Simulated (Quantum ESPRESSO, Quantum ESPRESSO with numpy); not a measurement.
**Band extrema and thermoelectric coefficients of ZnS**

Wanted: the gap, valleys, effective masses and constant-relaxation-time transport of ZnS.

Program: Quantum ESPRESSO 7.5. Level of theory: DFT PBEsol, scalar-relativistic, plane waves, GBRV ultrasoft pseudopotentials. Results are calculated unless marked as measured.

**What experiment says.**

For ZnS, sphalerite (zinc blende) (untreated commercial multispectral-grade CVD/HIP polycrystalline window), “On the Surface Hardening of Zinc Sulfide Windows by Gallium Sulfide” (2024, pmc:11595366) gives, by powder X-ray diffraction: lattice constant a (cubic a, untreated; bracketed figure appears to be the next digit …) 5.411 Å [commercial polycrystalline ceramic window; bracketed digit ambiguous (next digit or …].

“Electronic, vibrational, and thermodynamic properties of ZnS (zincblende and rocksalt structure)” (2009, arxiv:0911.5022) quotes from earlier work for ZnS, zincblende (literature value, sample not described, 19 K): band gap (direct gap E0 at Gamma) 3.85 eV [literature value at 19 K; includes electron-phonon renormalization, which the paper puts …].

Most raw output is cut from this account.

## 1. Starting point

It takes space group F-43m (No. 216, cubic). The conventional cell has a = 5.410 Å, b = 5.410 Å, c = 5.410 Å, α = 90.00°, β = 90.00°, γ = 90.00°. Nearest to S lie 4 Zn at 2.34 Å. Nearest to Zn lie 4 S at 2.34 Å. Farther neighbours and most contacts between anions are not listed.

## 2. A first look on a coarse mesh

A coarse mesh with broad smearing shows cheaply whether there is a gap and how far the cell is from rest. The later settings follow from it.

Input file probe.in:

```
 &control
    calculation='scf',
    prefix='x',
    outdir='./tmp',
    pseudo_dir='./pseudo',
    tprnfor=.true.,
    tstress=.true.,
    verbosity='high',
 /
 &system
    ibrav=0,
    nat=2,
    ntyp=2,
    ecutwfc=45.0,
    ecutrho=270.0,
    occupations='smearing',
    smearing='gaussian',
    degauss=0.01,
 /
 &electrons
    conv_thr=1.0d-07,
    mixing_beta=0.7,
    electron_maxstep=100,
 /
ATOMIC_SPECIES
 S      32.0600  S.upf
 Zn     65.3800  Zn.upf
CELL_PARAMETERS angstrom
     0.000000000    2.705000000    2.705000000
     2.705000000    0.000000000    2.705000000
     2.705000000    2.705000000    0.000000000
ATOMIC_POSITIONS crystal
 S      0.000000000   0.000000000   0.000000000
 Zn     0.250000000   0.250000000   0.250000000
K_POINTS automatic
 6 6 6 0 0 0
```

On the command line:

```
$ OMP_NUM_THREADS=1 mpirun -n 4 pw.x -nk 4 -in probe.in > probe.out
```

Wall time 2.7 s (4 MPI ranks of Arm Neoverse V1, shared host); peak memory 0.08 GiB.

This step gave:

- free energy: -6603.8073 eV
- energy per atom: -3301.9036 eV
- volume per atom: 19.79 Å³
- pressure: -2.709 GPa
- gap on the ground-state mesh: 1.952 eV

The cell starts stretched (-2.7 GPa), and the mesh shows a gap of 1.95 eV.

## 3. Relaxing the structure

Band edges move by tens of meV for each per cent of volume, so cell and ions are relaxed before anything is read from the bands.

Input file relax.in:

```
 &control
    calculation='vc-relax',
    prefix='x',
    outdir='./tmp',
    pseudo_dir='./pseudo',
    tprnfor=.true.,
    tstress=.true.,
    forc_conv_thr=2.0d-05,
    etot_conv_thr=1.0d-07,
    nstep=40,
 /
 &system
    ibrav=0,
    nat=2,
    ntyp=2,
    ecutwfc=45.0,
    ecutrho=270.0,
    occupations='fixed',
    nbnd=15,
 /
 &electrons
    conv_thr=1.0d-11,
    mixing_beta=0.7,
    electron_maxstep=100,
 /
 &ions
 /
 &cell
    press_conv_thr=0.1,
 /
ATOMIC_SPECIES
 S      32.0600  S.upf
 Zn     65.3800  Zn.upf
CELL_PARAMETERS angstrom
     0.000000000    2.705000000    2.705000000
     2.705000000    0.000000000    2.705000000
     2.705000000    2.705000000    0.000000000
ATOMIC_POSITIONS crystal
 S      0.000000000   0.000000000   0.000000000
 Zn     0.250000000   0.250000000   0.250000000
K_POINTS automatic
 8 8 8 0 0 0
```

On the command line:

```
$ OMP_NUM_THREADS=1 mpirun -n 4 pw.x -nk 4 -in relax.in > relax.out
```

Elapsed: 18 s, on 4 MPI ranks; peak memory 0.08 GiB.

Relaxation path:

```tsv
step	energy less that of the first step (eV)	largest force (eV/Å)	volume (Å³)
1	0.0000	0.0000	39.59
2	-0.0060	0.0000	39.10
3	-0.0100	0.0000	38.38
4	-0.0100	0.0000	38.30
5	-0.0100	0.0000	38.30
6	-0.0071	0.0000	38.30
```

```tsv
conventional cell, symmetrised	before	after	change
a (Å)	5.410	5.351	-1.1 %
b (Å)	5.410	5.351	-1.1 %
c (Å)	5.410	5.351	-1.1 %
volume (Å³/atom)	19.79	19.15	-3.3 %
```

Final coordinates:

```cif
data_structure
_symmetry_space_group_name_H-M 'P 1'
_symmetry_Int_Tables_number 1
_cell_length_a 3.7835
_cell_length_b 3.7835
_cell_length_c 3.7835
_cell_angle_alpha 60.000
_cell_angle_beta 60.000
_cell_angle_gamma 60.000
_cell_volume 38.30
loop_
_atom_site_label
_atom_site_type_symbol
_atom_site_fract_x
_atom_site_fract_y
_atom_site_fract_z
_atom_site_occupancy
S1 S 0.00000 0.00000 0.00000 1
Zn2 Zn 0.25000 0.25000 0.25000 1
```

Numbers from this step:

```
free energy                  : -6603.8176 eV
energy per atom              : -3301.9088 eV
volume per atom              : 19.15 Å³
pressure                     : 0.05000 GPa
gap on the ground-state mesh : 2.095 eV
```

The cell shrank by 3.3 % in volume.

## 4. Ground state

The self-consistent density of the unstrained cell, on which its band runs build.

Input file scf.in:

```
 &control
    calculation='scf',
    prefix='x',
    outdir='./tmp',
    pseudo_dir='./pseudo',
    tprnfor=.true.,
    tstress=.true.,
 /
 &system
    ibrav=0,
    nat=2,
    ntyp=2,
    ecutwfc=45.0,
    ecutrho=270.0,
    occupations='fixed',
    nbnd=15,
 /
 &electrons
    conv_thr=1.0d-12,
    mixing_beta=0.7,
    electron_maxstep=100,
 /
ATOMIC_SPECIES
 S      32.0600  S.upf
 Zn     65.3800  Zn.upf
CELL_PARAMETERS angstrom
     0.000000000    2.675341772    2.675341772
     2.675341772    0.000000000    2.675341772
     2.675341772    2.675341772    0.000000000
ATOMIC_POSITIONS crystal
 S      0.000000000   0.000000000   0.000000000
 Zn     0.250000000   0.250000000   0.250000000
K_POINTS automatic
 8 8 8 0 0 0
```

On the command line:

```
$ OMP_NUM_THREADS=1 mpirun -n 4 pw.x -nk 4 -in scf.in > scf.out
```

Run time: 5 s. Hardware: 4 MPI ranks; peak memory 0.08 GiB; 20 s of CPU time.

At this level the gap is 2.10 eV on the k-mesh of the self-consistent run, which can miss the band edges.

## 5. Bands over the whole zone

Transport needs the bands over the whole zone. They are solved at fixed density on 18×18×18 points, with empty bands.

Input file nscf.in:

```
 &control
  verbosity = 'high'
    calculation='nscf',
    prefix='x',
    outdir='./tmp',
    pseudo_dir='./pseudo',
 /
 &system
  nbnd = 21
    ibrav=0,
    nat=2,
    ntyp=2,
    ecutwfc=45.0,
    ecutrho=270.0,
    occupations='fixed',
 /
 &electrons
  diago_full_acc = .true.
  diago_thr_init = 1.0d-9
    conv_thr=1.0d-12,
    mixing_beta=0.7,
    electron_maxstep=100,
 /
ATOMIC_SPECIES
 S      32.0600  S.upf
 Zn     65.3800  Zn.upf
CELL_PARAMETERS angstrom
     0.000000000    2.675341772    2.675341772
     2.675341772    0.000000000    2.675341772
     2.675341772    2.675341772    0.000000000
ATOMIC_POSITIONS crystal
 S      0.000000000   0.000000000   0.000000000
 Zn     0.250000000   0.250000000   0.250000000
K_POINTS automatic
 18 18 18 0 0 0
```

On the command line:

```
$ OMP_NUM_THREADS=1 mpirun -n 4 pw.x -nk 4 -in nscf.in > nscf.out
```

The job ended after 12 s (4 MPI ranks; peak memory 0.08 GiB).

This step gave:

```yaml
gap_on_the_band_mesh: 2.095 eV
```

## 6. Bands along a path

Eigenvalues along a path through the zone show the dispersion between the points of the mesh.

A path through the symmetry points, for the eye.

bands.in, as its differences from nscf.in of step 5:

```diff
@@ -2,3 +2,3 @@
   verbosity = 'high'
-    calculation='nscf',
+    calculation='bands',
     prefix='x',
@@ -33,3 +33,12 @@
  Zn     0.250000000   0.250000000   0.250000000
-K_POINTS automatic
- 18 18 18 0 0 0
+K_POINTS crystal
+ 50
+   0.000000000  0.000000000  0.000000000 1
+  -0.062500000 -0.062500000  0.000000000 1
+  -0.125000000 -0.125000000  0.000000000 1
+  -0.187500000 -0.187500000  0.000000000 1
+  -0.250000000 -0.250000000  0.000000000 1
+  -0.312500000 -0.312500000  0.000000000 1
+  -0.375000000 -0.375000000  0.000000000 1
+  -0.437500000 -0.437500000  0.000000000 1
+      [... 42 more points cut here ...]
```

On the command line:

```
$ OMP_NUM_THREADS=1 mpirun -n 4 pw.x -nk 4 -in bands.in > bands.out
```

Elapsed: 3.8 s, on 4 MPI ranks; peak memory 0.08 GiB; 15 s of CPU time.

The electronic bands at the labelled points (eV, zero at the Fermi or highest occupied level of the dense run; v1 is the highest filled band, c1 the lowest empty one):

```tsv
point	v3	v2	v1	c1	c2	c3	c4
Γ	0.00	0.00	0.00	2.10	6.25	6.25	6.25
halfway	-2.64	-1.32	-1.32	4.30	4.55	8.47	8.47
X	-4.72	-2.36	-2.36	3.17	3.95	11.01	12.04
halfway	-4.74	-2.77	-2.25	3.50	4.49	10.29	11.05
U	-4.82	-3.31	-1.92	3.95	5.92	9.29	9.72
jump to K	-4.82	-3.31	-1.92	3.95	5.92	9.29	9.72
halfway	-3.20	-1.82	-0.52	4.50	6.32	6.91	7.20
Γ	0.00	0.00	0.00	2.10	6.25	6.25	6.25
halfway	-2.95	-0.50	-0.50	3.44	6.86	6.89	6.89
L	-5.56	-0.92	-0.92	3.24	6.78	6.78	8.79
halfway	-5.11	-2.48	-1.56	4.85	5.77	7.78	8.96
W	-4.78	-2.95	-2.88	5.55	6.10	7.79	8.02
halfway	-4.75	-2.67	-2.63	4.08	4.78	9.63	9.88
X	-4.72	-2.36	-2.36	3.17	3.95	11.01	12.04
```

The path shows a direct gap of 2.10 eV (valence top at Γ, conduction bottom at Γ).

## 7. Effective masses

The curvature is taken from levels at small steps around each extremum, in 13 directions and at two step lengths.

bands.in, as its differences from that of step 6:

```diff
@@ -34,11 +34,11 @@
 K_POINTS crystal
- 50
+ 106
    0.000000000  0.000000000  0.000000000 1
-  -0.062500000 -0.062500000  0.000000000 1
-  -0.125000000 -0.125000000  0.000000000 1
-  -0.187500000 -0.187500000  0.000000000 1
-  -0.250000000 -0.250000000  0.000000000 1
-  -0.312500000 -0.312500000  0.000000000 1
-  -0.375000000 -0.375000000  0.000000000 1
-  -0.437500000 -0.437500000  0.000000000 1
-      [... 42 more points cut here ...]
+   0.000000000  0.003406351  0.003406351 1
+   0.003406351  0.000000000  0.003406351 1
+   0.003406351  0.003406351  0.000000000 1
+   0.002408654  0.002408654  0.004817308 1
+  -0.002408654  0.002408654  0.000000000 1
+   0.002408654  0.004817308  0.002408654 1
+  -0.002408654  0.000000000  0.002408654 1
+      [... 98 more points cut here ...]
```

Wall time 6.9 s (4 MPI ranks); peak memory 0.08 GiB; 27 s of CPU time.

Numbers from this step:

```
gap                             : 2.095 eV
least direct gap at the extrema : 2.095 eV
```

Principal masses from central differences at 0.008 and 0.03 1/Å; none where several bands meet, where no mass tensor could be fitted or where the gap at the point is too small for a parabola; 0.04 and 0.08 1/Å away from Γ, extrapolated to zero step, since the plane-wave count jumps with k. Band extrema:

```tsv
band	point	k1	k2	k3	valleys in the zone	degeneracy	E - E_VBM (eV)	direct gap there (eV)	m1 (m_e)	m2 (m_e)	m3 (m_e)	DOS mass of one valley (m_e)	conductivity mass (m_e)	non-parabolicity (1/eV)
conduction	Γ	0	0	0	1	1	2.095	2.095	0.167	0.167	0.167	0.167	0.167	-
valence	Γ	0	0	0	1	3	0	2.095	-	-	-	-	-	-
```

Cartesian directions of the cell. Directional masses, by row:

```tsv
band	point	branch from the edge	offset from the edge (eV)	m along 100 (m_e)	m along 010 (m_e)	m along 001 (m_e)	m along 110 (m_e)	m along 101 (m_e)	m along 011 (m_e)	m along 111 (m_e)
conduction	Γ	1	0	0.167	0.167	0.167	0.167	0.167	0.167	0.167
valence	Γ	1	0	0.658	0.658	0.658	3.41	3.41	3.41	1.42
valence	Γ	2	0	0.658	0.658	0.658	0.657	0.657	0.657	1.42
valence	Γ	3	0	0.182	0.182	0.182	0.149	0.149	0.149	0.14
```

Band alignment, in eV, zero at the valence-band maximum:

```tsv
	energy (eV)
conduction Γ	2.10
valence Γ	0.00
valence Γ	0.00
valence Γ	0.00
```

The refined gap is 2.095 eV, within a few meV of the value on the ground-state mesh. The valence top is threefold here, which spin–orbit coupling would split.

## 8. Boltzmann transport at constant relaxation time

Boltzmann transport with one relaxation time: doping only moves the chemical potential, and τ drops out of the Seebeck and Hall coefficients.

This step: DFT PBEsol, scalar-relativistic, plane waves, GBRV ultrasoft pseudopotentials (Quantum ESPRESSO with numpy post-processing).

Numbers from this step:

| Item | Value |
| --- | --- |
| hole density-of-states mass at 300 K | 2 m_e, all valleys |
| electron density-of-states mass at 300 K | 0.173 m_e, all valleys; rough where light |
| gap used | 2.095 eV |

Rigid bands, constant relaxation time; rows that the mesh does not resolve are left out; x, y and z agree. Transport, by row, the first 40 of 44 rows:

```tsv
T (K)	doping (cm^-3, + holes)	mu - E_VBM (eV)	S x (uV/K)	sigma/tau x (1/(Ω m s))	kappa_e/tau x (W/(m K s))	S² sigma/tau x (W/(m K² s))	R_H, B along z (cm³/C)	Lorenz number (1e-8 V²/K²)	conductivity mass (m_e)	minority/majority carriers	mean S with tau ~ 1/DOS (uV/K)
300	-1.00e21	3.213	-24.6	5.88e19	4.76e14	3.55e10	-0.0054	2.7	0.48	7.50e-56	43.4
300	-3.00e20	2.77	-15.1	2.60e19	1.89e14	5.91e9	-0.0203	2.43	0.325	6.90e-48	-0.1
300	-1.00e20	2.474	-27.5	1.13e19	8.14e13	8.56e9	-0.0622	2.4	0.249	2.00e-42	-13.3
300	-3.00e19	2.28	-55.1	4.10e18	2.81e13	1.24e10	-0.207	2.29	0.206	1.20e-38	-28.4
300	-1.00e18	2.085	-270.1	1.56e17	8.76e11	1.14e10	-6.24	1.87	0.181	6.80e-34	-222.9
300	-1.00e17	2.021	-464.7	1.57e16	8.62e10	3.38e9	-62.5	1.83	0.18	8.00e-32	-413.8
300	1.00e17	0.1697	799.6	3.84e15	2.14e10	2.46e9	66	1.86	0.734	8.10e-32	742.5
300	1.00e18	0.11	601.3	3.84e16	2.14e11	1.39e10	6.6	1.86	0.734	8.10e-34	544.4
300	3.00e18	0.0814	506.8	1.15e17	6.43e11	2.96e10	2.2	1.86	0.733	8.90e-35	450.3
300	1.00e19	0.0495	403.8	3.85e17	2.15e12	6.28e10	0.656	1.86	0.732	7.80e-36	348.5
300	3.00e19	0.0188	311	1.16e18	6.46e12	1.12e11	0.216	1.86	0.729	7.90e-37	259.3
300	1.00e20	-0.0198	212.7	3.91e18	2.19e13	1.77e11	0.0627	1.86	0.72	5.40e-38	171.3
300	3.00e20	-0.0681	129	1.19e19	7.00e13	1.98e11	0.0198	1.96	0.711	2.70e-39	101.1
300	1.00e21	-0.1638	61.5	3.81e19	2.60e14	1.44e11	0.00566	2.28	0.74	2.00e-41	39.2
600	-3.00e20	2.764	-31.5	2.57e19	3.71e14	2.56e10	-0.0204	2.4	0.329	4.40e-24	-3.7
600	-1.00e20	2.465	-55.3	1.11e19	1.54e14	3.40e10	-0.0625	2.31	0.254	4.30e-21	-22.6
600	-3.00e19	2.266	-105.4	3.94e18	4.98e13	4.38e10	-0.209	2.11	0.214	6.70e-19	-61.2
600	-1.00e19	2.157	-175.8	1.41e18	1.65e13	4.35e10	-0.627	1.95	0.2	1.70e-17	-126.4
600	-3.00e18	2.074	-269	4.34e17	4.86e12	3.14e10	-2.09	1.86	0.195	2.80e-16	-216.9
600	-1.00e18	2.011	-360.5	1.46e17	1.61e12	1.90e10	-6.27	1.83	0.193	2.80e-15	-307.1
600	-1.00e17	1.889	-557.4	1.46e16	1.60e11	4.55e9	-62.7	1.82	0.192	3.00e-13	-503.4
600	1.00e17	0.3976	883.2	3.86e15	4.09e10	3.01e9	59.9	1.77	0.729	3.00e-13	838.2
600	1.00e18	0.2785	684.8	3.86e16	4.09e11	1.81e10	5.99	1.77	0.729	3.00e-15	639.8
600	3.00e18	0.2215	590.2	1.16e17	1.23e12	4.04e10	1.99	1.77	0.729	3.30e-16	545.3
600	1.00e19	0.1587	486.6	3.86e17	4.10e12	9.15e10	0.598	1.77	0.729	2.90e-17	442
600	3.00e19	0.1004	392.4	1.16e18	1.24e13	1.79e11	0.199	1.78	0.729	3.20e-18	348.5
600	1.00e20	0.0329	290.4	3.86e18	4.17e13	3.26e11	0.0591	1.8	0.729	2.60e-19	248.6
600	3.00e20	-0.0388	200.6	1.16e19	1.30e14	4.65e11	0.0193	1.87	0.732	2.10e-20	162.5
600	1.00e21	-0.1508	115.1	3.74e19	4.67e14	4.95e11	0.00556	2.08	0.753	7.40e-22	81.5
900	-3.00e20	2.752	-49.1	2.54e19	5.60e14	6.11e10	-0.0205	2.45	0.334	5.40e-16	-6.4
900	-1.00e20	2.45	-82	1.08e19	2.15e14	7.27e10	-0.0629	2.21	0.261	7.90e-14	-36.1
900	-3.00e19	2.241	-146.5	3.76e18	6.78e13	8.07e10	-0.211	2	0.225	3.90e-12	-93.1
900	-1.00e19	2.114	-225.7	1.33e18	2.25e13	6.76e10	-0.632	1.89	0.212	6.00e-11	-169.1
900	-3.00e18	2.005	-323.2	4.07e17	6.72e12	4.25e10	-2.11	1.84	0.208	8.20e-10	-265.3
900	-1.00e18	1.915	-416.1	1.36e17	2.24e12	2.36e10	-6.32	1.82	0.206	7.90e-9	-357.7
900	-1.00e17	1.734	-613.6	1.37e16	2.23e11	5.15e9	-63.2	1.81	0.206	8.10e-7	-555.1
900	1.00e17	0.6463	933.9	3.78e15	6.10e10	3.29e9	57.3	1.8	0.746	8.10e-7	887.7
900	1.00e18	0.4676	735.5	3.78e16	6.10e11	2.04e10	5.73	1.79	0.746	8.10e-9	689.6
900	3.00e18	0.3823	640.8	1.13e17	1.83e12	4.65e10	1.91	1.79	0.746	9.00e-10	595
900	1.00e19	0.2885	537.2	3.78e17	6.10e12	1.09e11	0.573	1.8	0.746	8.00e-11	491.4
```

Mean of the diagonal. Seebeck coefficient against p-type doping:

```tsv
p-type doping (cm^-3)	300 K (μV/K)	600 K (μV/K)	900 K (μV/K)
1.0e17	800	883	934
1.0e18	601	685	736
3.0e18	507	590	641
1.0e19	404	487	537
3.0e19	311	392	443
1.0e20	213	290	340
3.0e20	129	201	249
1.0e21	61.5	115	156
```

Table of density of states by energy, zero at the valence-band maximum; read off at these points:

energy (eV), density of states (states/eV/cell) and a bar:
```
    -1.40       1.68 ############################
    -1.20       1.66 ############################
    -1.00       1.58 ##########################
    -0.96       1.80 ##############################
    -0.80       1.16 ###################
    -0.60       0.84 ##############
    -0.40       0.60 ##########
    -0.20       0.38 ######
     0.00       0.02 
     0.20       0.00 
     0.40       0.00 
     0.60       0.00 
     0.80       0.00 
     1.00       0.00 
     1.20       0.00 
     1.40       0.00 
     1.60       0.00 
     1.80       0.00 
     2.00       0.00 
     2.20       0.01 
     2.40       0.02 
     2.60       0.03 #
     2.80       0.04 #
     3.00       0.05 #
     3.20       0.13 ##
     3.40       0.49 ########
     3.56       0.72 ############
```

Settings: bands on 18×18×18 points, 1247 star functions (5 a point), sums on 108×108×108; no shift of the gap.

The thermal density-of-states mass of electrons, 0.17 mₑ, agrees with 0.17 mₑ from the curvature and the valley count.

## 9. What came out

```yaml
gap: 2.095 eV, direct
valence_band_maximum: Γ
conduction_band_minimum: Γ
electron_masses_m: 0.167, 0.167, 0.167
hole_masses_along_100_from_the_top_branch_down_m: 0.658, 0.658, 0.182
hole_masses_along_111_from_the_top_branch_down_m: 1.42, 1.42, 0.14
seebeck_coefficient_at_300_k_p_type_1e19_cm_minus3_x_y_z: 404, 404, 404 µV/K
```

What this shows: ZnS has a direct gap of 2.10 eV at this level, from Γ to Γ, with conductivity masses of 0.17 mₑ (from the curvature) for electrons and 0.73 mₑ (thermal average) for holes. The conduction valley is nearly isotropic. The valence top is 3-fold degenerate, so holes have several branches whose masses depend on direction. At 1e20 cm⁻³ and 300 K the power factor over τ is larger for holes, by a factor of 21; equal relaxation times are assumed, which favours heavy bands. In a two-band k·p picture mₑ/m* = 1 + E_P/E_g, which gives a Kane energy of 10 eV: the mass scales with the gap, so a level that opens the gap makes the electrons heavier. Between 1e17 and 1e18 cm⁻³ the Seebeck coefficient of holes falls by 198 µV/K, the (k/e) ln 10 = 198 µV/K a decade of a non-degenerate gas. Semilocal functionals usually give gaps that are too small, and light masses that are too light along with them. Without spin–orbit coupling the valence top is threefold; the coupling would split off one band and change the heavy-hole masses.

Calculation against experiment:

| quantity | measured | PBEsol GBRV ultrasoft, Quantum ESPRESSO |
| --- | --- | --- |
| lattice constant a (Å) | 5.411 | 5.351 (-1.1 %) |
| band gap (direct gap) (eV) | 3.85 | 2.10 (-1.75 eV) |

Measured values from pmc:11595366 (2024) and arxiv:0911.5022 (2009).

How well it matches: The lattice constant a is off by -1.1 %: fair agreement. The band gap is off by -1.75 eV: a clear miss. Local and semilocal functionals usually give gaps below the measured ones. Zero-point and thermal motion shift the measured gap. The grades are ours: good and fair within 0.7 and 1.5 % for the lattice constant a. Zero-point motion and thermal expansion are not in the computed lattice constants.

[Launcher and loader lines and one remark on files are left out of these logs.]

[Logs are printed without paths, hosts, clocks, repeated set-up lines and the standing remarks that a program may print on its own settings, such as how far it seeks lower states.]

[Hosts, paths, dates, database ids (printed as entryN), source tags and the programs' standing remarks are cut or masked in the printed files.]
